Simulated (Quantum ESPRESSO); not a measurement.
# InP: band edges against volume

How do the gap and the masses of InP follow its volume? The cell was relaxed beforehand at this level; its volume lies 0.1 % under that of the starting entry.

Main program and level: Quantum ESPRESSO 7.5; DFT PBEsol, scalar-relativistic, plane waves, GBRV ultrasoft pseudopotentials.

The database entry behind the starting cell differs from later determinations by our own check (0.1 to 0.3 % short, probably kX units), so it need not match the best structure at ambient conditions.

## 1. Set-up

Symmetry: F-43m, No. 216, cubic system. Conventional cell: a = 5.859 Å, b = 5.859 Å, c = 5.859 Å, α = 90.00°, β = 90.00°, γ = 90.00°. Nearest to In lie 4 P at 2.54 Å. Nearest to P lie 4 In at 2.54 Å. Farther neighbours are not listed.

## 2. Ground state

The ground state of the cell from which the strained cells are made.

The input, scf.in:

```
&control
   calculation = 'scf'
   prefix = 'x'
   outdir = './tmp'
   pseudo_dir = './pseudo'
   tprnfor = .true.
   tstress = .true.
/
&system
   ibrav = 0
   nat = 2
   ntyp = 2
   ecutwfc = 40.0
   ecutrho = 240.0
   occupations = 'fixed'
   nbnd = 11
/
&electrons
   conv_thr = 1.0d-12
   mixing_beta = 0.7
   electron_maxstep = 100
/
ATOMIC_SPECIES
 In    114.8180  In.upf
 P      30.9738  P.upf
CELL_PARAMETERS angstrom
     0.000000000    2.929549497    2.929549497
     2.929549497    0.000000000    2.929549497
     2.929549497    2.929549497    0.000000000
ATOMIC_POSITIONS crystal
 In     0.000000000   0.000000000   0.000000000
 P      0.750000000   0.750000000   0.750000000
K_POINTS automatic
 8 8 8 0 0 0
```

On the command line:

```sh
> OMP_NUM_THREADS=1 mpirun -n 4 pw.x -nk 4 -in scf.in > scf.out
```

Output:

```text
Program PWSCF v.7.5

     This program is part of the open-source Quantum ESPRESSO suite
     for quantum simulation of materials; please cite
         "P. Giannozzi et al., J. Phys.:Condens. Matter 21 395502 (2009);
         "P. Giannozzi et al., J. Phys.:Condens. Matter 29 465901 (2017);
         "P. Giannozzi et al., J. Chem. Phys. 152 154105 (2020);
     in publications or presentations arising from this work. More details at

     Message from routine setup:
[...]
Total force =     0.000000     Total SCF correction =     0.000000

     Computing stress (Cartesian axis) and pressure

          total   stress  (Ry/bohr**3)                   (kbar)     P=        0.01
   0.00000006   0.00000000   0.00000000            0.01        0.00        0.00
   0.00000000   0.00000006  -0.00000000            0.00        0.01       -0.00
   0.00000000  -0.00000000   0.00000006            0.00       -0.00        0.01

     Writing all to output data dir ./tmp/x.save/ :
     XML data file, charge density, pseudopotentials, collected wavefunctions

   JOB DONE.
[key lines of the parts left out:]
!    total energy              =    -148.69340790 Ry
convergence has been achieved in  11 iterations
```

Elapsed: 3.8 s, on 4 MPI ranks of Arm Neoverse V2, shared host; peak memory 0.08 GiB.

Numbers from this step:

```yaml
free_energy: -2023.0769 eV
energy_per_atom: -1011.5384 eV
volume_per_atom: 25.14 Å³
pressure: 0.001 GPa
gap_on_the_ground_state_mesh: 0.5960 eV
```

At this level the gap is 0.60 eV on the k-mesh of the self-consistent run, which can miss the band edges.

## 3. Cell, V/V0 = 1

The unstrained member of the series.

Changes to scf.in since step 2:

```diff
@@ -14,7 +14,8 @@
    ecutrho = 240.0
-   occupations = 'fixed'
-   nbnd = 11
+   occupations = 'smearing'
+   smearing = 'gaussian'
+   degauss = 0.001
 /
 &electrons
-   conv_thr = 1.0d-12
+   conv_thr = 1.0d-10
    mixing_beta = 0.7
```

Output:

```text
[banner, memory and clock lines left out]
Program PWSCF v.7.5

     Message from routine setup:
     using ibrav=0 with symmetry is DISCOURAGED, use correct ibrav instead

     G-vector sticks info

     bravais-lattice index     =            0
     lattice parameter (alat)  =       7.8292  a.u.
     unit-cell volume          =     339.3354 (a.u.)^3
     number of atoms/cell      =            2
     number of atomic types    =            2
[...]
Total force =     0.000000     Total SCF correction =     0.000000

     Computing stress (Cartesian axis) and pressure

          total   stress  (Ry/bohr**3)                   (kbar)     P=       -0.01
  -0.00000004   0.00000000  -0.00000000           -0.01        0.00       -0.00
   0.00000000  -0.00000004  -0.00000000            0.00       -0.01       -0.00
  -0.00000000  -0.00000000  -0.00000004           -0.00       -0.00       -0.01

     XML data file, charge density, pseudopotentials, collected wavefunctions
[key lines of the parts left out:]
!    total energy              =    -148.69340790 Ry
the Fermi energy is     7.1155 ev
convergence has been achieved in   9 iterations
```

The job ended after 3.5 s (4 MPI ranks; peak memory 0.08 GiB).

The pressure is 0.00 GPa.

The run ends at a pressure of 0.00 GPa.

## 4. Band edges, V/V0 = 1

Central differences along 13 directions give the curvature at each extremum. Two step lengths are used, which the caption names.

The input, bands.in:

```
&control
  verbosity = 'high'
   calculation = 'bands'
   prefix = 'x'
   outdir = './tmp'
   pseudo_dir = './pseudo'
/
&system
  nbnd = 17
   ibrav = 0
   nat = 2
   ntyp = 2
   ecutwfc = 40.0
   ecutrho = 240.0
   occupations = 'smearing'
   smearing = 'gaussian'
   degauss = 0.001
/
&electrons
  diago_full_acc = .true.
  diago_thr_init = 1.0d-9
   conv_thr = 1.0d-10
   mixing_beta = 0.7
   electron_maxstep = 100
/
ATOMIC_SPECIES
 In    114.8180  In.upf
 P      30.9738  P.upf
CELL_PARAMETERS angstrom
     0.000000000    2.929549497    2.929549497
     2.929549497    0.000000000    2.929549497
     2.929549497    2.929549497    0.000000000
ATOMIC_POSITIONS crystal
 In     0.000000000   0.000000000   0.000000000
 P      0.750000000   0.750000000   0.750000000
K_POINTS crystal
 159
   0.000000000  0.000000000  0.000000000 1
   0.000000000  0.003730018  0.003730018 1
   0.003730018  0.000000000  0.003730018 1
   0.003730018  0.003730018  0.000000000 1
   0.002637521  0.002637521  0.005275042 1
  -0.002637521  0.002637521  0.000000000 1
   0.002637521  0.005275042  0.002637521 1
  -0.002637521  0.000000000  0.002637521 1
      [... 151 more points cut here ...]
```

On the command line:

```sh
> OMP_NUM_THREADS=1 mpirun -n 4 pw.x -nk 4 -in bands.in > bands.out
```

Output:

```text
[banner, memory and clock lines left out]
Program PWSCF v.7.5

     Atomic positions and unit cell read from directory:
     ./tmp/x.save/

     Message from routine setup:
     using ibrav=0 with symmetry is DISCOURAGED, use correct ibrav instead

     G-vector sticks info

     bravais-lattice index     =            0
     lattice parameter (alat)  =       7.8292  a.u.
     unit-cell volume          =     339.3354 (a.u.)^3
     number of atoms/cell      =            2
     number of atomic types    =            2
     number of electrons       =        18.00
[...]
k = 0.0053-0.0000 0.0000 (  1459 PWs)   bands (ev):

    -7.2630  -7.2629  -7.2629  -7.1084  -7.1084  -4.6635   6.8979   6.9025
[...]
17.9311

          k =-0.0000 0.0053 0.0000 (  1459 PWs)   bands (ev):

[...]
17.9311

          k = 0.0000-0.0000 0.0053 (  1459 PWs)   bands (ev):

[...]
17.9311

     [... levels at further points cut ...]
          k = 0.0114-0.0114-0.0114 (  1459 PWs)   bands (ev):

    -7.2633  -7.2628  -7.2628  -7.1084  -7.1084  -4.6607   6.8292   6.8995
     6.8995   7.5637  10.9004  10.9061  10.9061  15.2588  16.2786  16.2786
    17.9123

     XML data file, pseudopotentials, collected wavefunctions
```

Wall time 12 s (4 MPI ranks); peak memory 0.08 GiB; 47 s of CPU time.

Principal masses from central differences at 0.008 and 0.03 1/Å; none where several bands meet, where no mass tensor could be fitted or where the gap at the point is too small for a parabola; 0.04 and 0.08 1/Å away from Γ, extrapolated to zero step, since the plane-wave count jumps with k. Band extrema:

```csv
band,point,k1,k2,k3,valleys in the zone,degeneracy,E - E_VBM (eV),direct gap there (eV),m1 (m_e),m2 (m_e),m3 (m_e),DOS mass of one valley (m_e),conductivity mass (m_e),non-parabolicity (1/eV)
conduction,Γ,0,0,0,1,1,0.596,0.596,0.0475,0.0475,0.0475,0.0475,0.0475,1.7
conduction,L,0,0,-0.5,4,1,1.391,2.384,0.136,0.136,2.15,0.341,0.198,-
valence,Γ,0,0,0,1,3,0,0.596,-,-,-,-,-,-
```

The gap is 0.596 eV. Spin–orbit coupling, left out, would remix the top valence bands.

## 5. Cell, V/V0 = 0.98

The volume is imposed; shape and ions relax where symmetry leaves them free.

The cell differs from the one that the last finished run ended in (a 4.143 → 4.115 Å, b 4.143 → 4.115 Å, c 4.143 → 4.115 Å).

Changes to scf.in since step 3:

```diff
@@ -27,5 +27,5 @@
 CELL_PARAMETERS angstrom
-     0.000000000    2.929549497    2.929549497
-     2.929549497    0.000000000    2.929549497
-     2.929549497    2.929549497    0.000000000
+     0.000000000    2.909887499    2.909887499
+     2.909887499    0.000000000    2.909887499
+     2.909887499    2.909887499    0.000000000
 ATOMIC_POSITIONS crystal
```

On the command line:

```sh
> OMP_NUM_THREADS=1 mpirun -n 4 pw.x -nk 4 -in scf.in > scf.out
```

Output:

```text
[banner, memory and clock lines left out]
Program PWSCF v.7.5

     Message from routine setup:
     using ibrav=0 with symmetry is DISCOURAGED, use correct ibrav instead

     G-vector sticks info

     bravais-lattice index     =            0
     lattice parameter (alat)  =       7.7766  a.u.
     unit-cell volume          =     332.5487 (a.u.)^3
     number of atoms/cell      =            2
     number of atomic types    =            2
[...]
Total force =     0.000000     Total SCF correction =     0.000000

     Computing stress (Cartesian axis) and pressure

          total   stress  (Ry/bohr**3)                   (kbar)     P=       14.55
   0.00009894   0.00000000   0.00000000           14.55        0.00        0.00
  -0.00000000   0.00009894   0.00000000           -0.00       14.55        0.00
   0.00000000   0.00000000   0.00009894            0.00        0.00       14.55

     XML data file, charge density, pseudopotentials, collected wavefunctions
[key lines of the parts left out:]
!    total energy              =    -148.69280860 Ry
the Fermi energy is     7.4340 ev
convergence has been achieved in   9 iterations
```

The job ended after 3.4 s (4 MPI ranks; peak memory 0.16 GiB).

The pressure is 1.46 GPa.

The run ends at a pressure of 1.46 GPa.

## 6. Band edges, V/V0 = 0.98

The input, bands.in:

```
&control
  verbosity = 'high'
   calculation = 'bands'
   prefix = 'x'
   outdir = './tmp'
   pseudo_dir = './pseudo'
/
&system
  nbnd = 17
   ibrav = 0
   nat = 2
   ntyp = 2
   ecutwfc = 40.0
   ecutrho = 240.0
   occupations = 'smearing'
   smearing = 'gaussian'
   degauss = 0.001
/
&electrons
  diago_full_acc = .true.
  diago_thr_init = 1.0d-9
   conv_thr = 1.0d-10
   mixing_beta = 0.7
   electron_maxstep = 100
/
ATOMIC_SPECIES
 In    114.8180  In.upf
 P      30.9738  P.upf
CELL_PARAMETERS angstrom
     0.000000000    2.909887499    2.909887499
     2.909887499    0.000000000    2.909887499
     2.909887499    2.909887499    0.000000000
ATOMIC_POSITIONS crystal
 In     0.000000000   0.000000000   0.000000000
 P      0.750000000   0.750000000   0.750000000
K_POINTS crystal
 106
   0.000000000  0.000000000  0.000000000 1
   0.000000000  0.003704984  0.003704984 1
   0.003704984  0.000000000  0.003704984 1
   0.003704984  0.003704984  0.000000000 1
   0.002619819  0.002619819  0.005239638 1
  -0.002619819  0.002619819  0.000000000 1
   0.002619819  0.005239638  0.002619819 1
  -0.002619819  0.000000000  0.002619819 1
      [... 98 more points cut here ...]
```

On the command line:

```sh
> OMP_NUM_THREADS=1 mpirun -n 4 pw.x -nk 4 -in bands.in > bands.out
```

Output:

```text
[banner, memory and clock lines left out]
Program PWSCF v.7.5

     Atomic positions and unit cell read from directory:
     ./tmp/x.save/

     Message from routine setup:
     using ibrav=0 with symmetry is DISCOURAGED, use correct ibrav instead

     G-vector sticks info

     bravais-lattice index     =            0
     lattice parameter (alat)  =       7.7766  a.u.
     unit-cell volume          =     332.5487 (a.u.)^3
     number of atoms/cell      =            2
     number of atomic types    =            2
     number of electrons       =        18.00
[...]
k = 0.0052-0.0000 0.0000 (  1411 PWs)   bands (ev):

    -7.0472  -7.0471  -7.0471  -6.8819  -6.8819  -4.5456   7.1592   7.1630
[...]
18.2349

          k =-0.0000 0.0052 0.0000 (  1411 PWs)   bands (ev):

[...]
18.2349

          k = 0.0000-0.0000 0.0052 (  1411 PWs)   bands (ev):

[...]
18.2349

     [... levels at further points cut ...]
          k = 0.0113-0.0113-0.0113 (  1414 PWs)   bands (ev):

    -7.0477  -7.0470  -7.0470  -6.8819  -6.8819  -4.5427   7.0969   7.1599
     7.1599   7.9231  11.1583  11.1638  11.1638  15.6131  16.5705  16.5705
    18.2161

     XML data file, pseudopotentials, collected wavefunctions
```

Wall time 7.8 s (4 MPI ranks); peak memory 0.16 GiB; 31 s of CPU time.

Principal masses from central differences at 0.008 and 0.03 1/Å; none where several bands meet, where no mass tensor could be fitted or where the gap at the point is too small for a parabola; 0.04 and 0.08 1/Å away from Γ, extrapolated to zero step, since the plane-wave count jumps with k. Band extrema:

```csv
band,point,k1,k2,k3,valleys in the zone,degeneracy,E - E_VBM (eV),direct gap there (eV),m1 (m_e),m2 (m_e),m3 (m_e),DOS mass of one valley (m_e),conductivity mass (m_e),non-parabolicity (1/eV)
conduction,Γ,0,0,0,1,1,0.7024,0.7024,0.0551,0.0551,0.0551,0.0551,0.0551,1.5
valence,Γ,0,0,0,1,3,0,0.7024,-,-,-,-,-,-
```

The gap is 0.702 eV, +106 meV against the first member of the series.

## 7. Cell, V/V0 = 1.02

The cell differs from the one that the last finished run ended in (a 4.115 → 4.170 Å, b 4.115 → 4.170 Å, c 4.115 → 4.170 Å).

Changes to scf.in since step 5:

```diff
@@ -27,5 +27,5 @@
 CELL_PARAMETERS angstrom
-     0.000000000    2.909887499    2.909887499
-     2.909887499    0.000000000    2.909887499
-     2.909887499    2.909887499    0.000000000
+     0.000000000    2.948951052    2.948951052
+     2.948951052    0.000000000    2.948951052
+     2.948951052    2.948951052    0.000000000
 ATOMIC_POSITIONS crystal
```

On the command line:

```sh
> OMP_NUM_THREADS=1 mpirun -n 4 pw.x -nk 4 -in scf.in > scf.out
```

Output:

```text
[banner, memory and clock lines left out]
Program PWSCF v.7.5

     Message from routine setup:
     using ibrav=0 with symmetry is DISCOURAGED, use correct ibrav instead

     G-vector sticks info

     bravais-lattice index     =            0
     lattice parameter (alat)  =       7.8810  a.u.
     unit-cell volume          =     346.1221 (a.u.)^3
     number of atoms/cell      =            2
     number of atomic types    =            2
[...]
Total force =     0.000000     Total SCF correction =     0.000000

     Computing stress (Cartesian axis) and pressure

          total   stress  (Ry/bohr**3)                   (kbar)     P=      -13.04
  -0.00008865  -0.00000000  -0.00000000          -13.04       -0.00       -0.00
  -0.00000000  -0.00008865   0.00000000           -0.00      -13.04        0.00
  -0.00000000   0.00000000  -0.00008865           -0.00        0.00      -13.04

     XML data file, charge density, pseudopotentials, collected wavefunctions
[key lines of the parts left out:]
!    total energy              =    -148.69337943 Ry
the Fermi energy is     6.8070 ev
convergence has been achieved in  10 iterations
```

It took 4.1 s on 4 MPI ranks; peak memory 0.16 GiB; 16 s of CPU time.

The pressure is -1.30 GPa.

The run ends at a pressure of -1.30 GPa.

## 8. Band edges, V/V0 = 1.02

The input, bands.in:

```
&control
  verbosity = 'high'
   calculation = 'bands'
   prefix = 'x'
   outdir = './tmp'
   pseudo_dir = './pseudo'
/
&system
  nbnd = 17
   ibrav = 0
   nat = 2
   ntyp = 2
   ecutwfc = 40.0
   ecutrho = 240.0
   occupations = 'smearing'
   smearing = 'gaussian'
   degauss = 0.001
/
&electrons
  diago_full_acc = .true.
  diago_thr_init = 1.0d-9
   conv_thr = 1.0d-10
   mixing_beta = 0.7
   electron_maxstep = 100
/
ATOMIC_SPECIES
 In    114.8180  In.upf
 P      30.9738  P.upf
CELL_PARAMETERS angstrom
     0.000000000    2.948951052    2.948951052
     2.948951052    0.000000000    2.948951052
     2.948951052    2.948951052    0.000000000
ATOMIC_POSITIONS crystal
 In     0.000000000   0.000000000   0.000000000
 P      0.750000000   0.750000000   0.750000000
K_POINTS crystal
 106
   0.000000000  0.000000000  0.000000000 1
   0.000000000  0.003754721  0.003754721 1
   0.003754721  0.000000000  0.003754721 1
   0.003754721  0.003754721  0.000000000 1
   0.002654989  0.002654989  0.005309977 1
  -0.002654989  0.002654989  0.000000000 1
   0.002654989  0.005309977  0.002654989 1
  -0.002654989  0.000000000  0.002654989 1
      [... 98 more points cut here ...]
```

On the command line:

```sh
> OMP_NUM_THREADS=1 mpirun -n 4 pw.x -nk 4 -in bands.in > bands.out
```

Output:

```text
[banner, memory and clock lines left out]
Program PWSCF v.7.5

     Atomic positions and unit cell read from directory:
     ./tmp/x.save/

     Message from routine setup:
     using ibrav=0 with symmetry is DISCOURAGED, use correct ibrav instead

     G-vector sticks info

     bravais-lattice index     =            0
     lattice parameter (alat)  =       7.8810  a.u.
     unit-cell volume          =     346.1221 (a.u.)^3
     number of atoms/cell      =            2
     number of atomic types    =            2
     number of electrons       =        18.00
[...]
k = 0.0053 0.0000-0.0000 (  1459 PWs)   bands (ev):

    -7.4716  -7.4716  -7.4716  -7.3268  -7.3268  -4.7773   6.6475   6.6531
[...]
17.6383

          k = 0.0000 0.0053-0.0000 (  1459 PWs)   bands (ev):

[...]
17.6383

          k =-0.0000 0.0000 0.0053 (  1459 PWs)   bands (ev):

[...]
17.6383

     [... levels at further points cut ...]
          k = 0.0115-0.0115-0.0115 (  1459 PWs)   bands (ev):

    -7.4719  -7.4715  -7.4715  -7.3268  -7.3268  -4.7745   6.5703   6.6501
     6.6501   7.2192  10.6518  10.6577  10.6577  14.9185  15.9978  15.9978
    17.6194

     XML data file, pseudopotentials, collected wavefunctions
```

The job ended after 7.5 s (4 MPI ranks; peak memory 0.16 GiB).

Principal masses from central differences at 0.008 and 0.03 1/Å; none where several bands meet, where no mass tensor could be fitted or where the gap at the point is too small for a parabola; 0.04 and 0.08 1/Å away from Γ, extrapolated to zero step, since the plane-wave count jumps with k. Band extrema:

```csv
band,point,k1,k2,k3,valleys in the zone,degeneracy,E - E_VBM (eV),direct gap there (eV),m1 (m_e),m2 (m_e),m3 (m_e),DOS mass of one valley (m_e),conductivity mass (m_e),non-parabolicity (1/eV)
conduction,Γ,0,0,0,1,1,0.4913,0.4913,0.0399,0.0399,0.0399,0.0399,0.0399,2
valence,Γ,0,0,0,1,3,0,0.4913,-,-,-,-,-,-
```

The gap is 0.491 eV, -105 meV against the first member of the series.

## 9. Cell, V/V0 = 0.96

The cell differs from the one that the last finished run ended in (a 4.170 → 4.087 Å, b 4.170 → 4.087 Å, c 4.170 → 4.087 Å).

Changes to scf.in since step 7:

```diff
@@ -27,5 +27,5 @@
 CELL_PARAMETERS angstrom
-     0.000000000    2.948951052    2.948951052
-     2.948951052    0.000000000    2.948951052
-     2.948951052    2.948951052    0.000000000
+     0.000000000    2.889956137    2.889956137
+     2.889956137    0.000000000    2.889956137
+     2.889956137    2.889956137    0.000000000
 ATOMIC_POSITIONS crystal
```

On the command line:

```sh
> OMP_NUM_THREADS=1 mpirun -n 4 pw.x -nk 4 -in scf.in > scf.out
```

Output:

```text
[banner, memory and clock lines left out]
Program PWSCF v.7.5

     Message from routine setup:
     using ibrav=0 with symmetry is DISCOURAGED, use correct ibrav instead

     G-vector sticks info

     bravais-lattice index     =            0
     lattice parameter (alat)  =       7.7233  a.u.
     unit-cell volume          =     325.7619 (a.u.)^3
     number of atoms/cell      =            2
     number of atomic types    =            2
[...]
Total force =     0.000000     Total SCF correction =     0.000000

     Computing stress (Cartesian axis) and pressure

          total   stress  (Ry/bohr**3)                   (kbar)     P=       30.87
   0.00020982  -0.00000000   0.00000000           30.87       -0.00        0.00
   0.00000000   0.00020982   0.00000000            0.00       30.87        0.00
  -0.00000000   0.00000000   0.00020982           -0.00        0.00       30.87

     XML data file, charge density, pseudopotentials, collected wavefunctions
[key lines of the parts left out:]
!    total energy              =    -148.69148306 Ry
the Fermi energy is     8.1468 ev
convergence has been achieved in   9 iterations
```

It took 3.4 s on 4 MPI ranks; peak memory 0.17 GiB; 13 s of CPU time.

The pressure is 3.09 GPa.

The run ends at a pressure of 3.09 GPa.

(Continued in part 2 of 3.)

[Launcher and loader lines and one remark on files are left out of these logs.]

[Logs are printed without paths, hosts, clocks, repeated set-up lines and the standing remarks that a program may print on its own settings, such as how far it seeks lower states.]

[Hosts, paths, dates, database ids (printed as entryN), source tags and the programs' standing remarks are cut or masked in the printed files.]
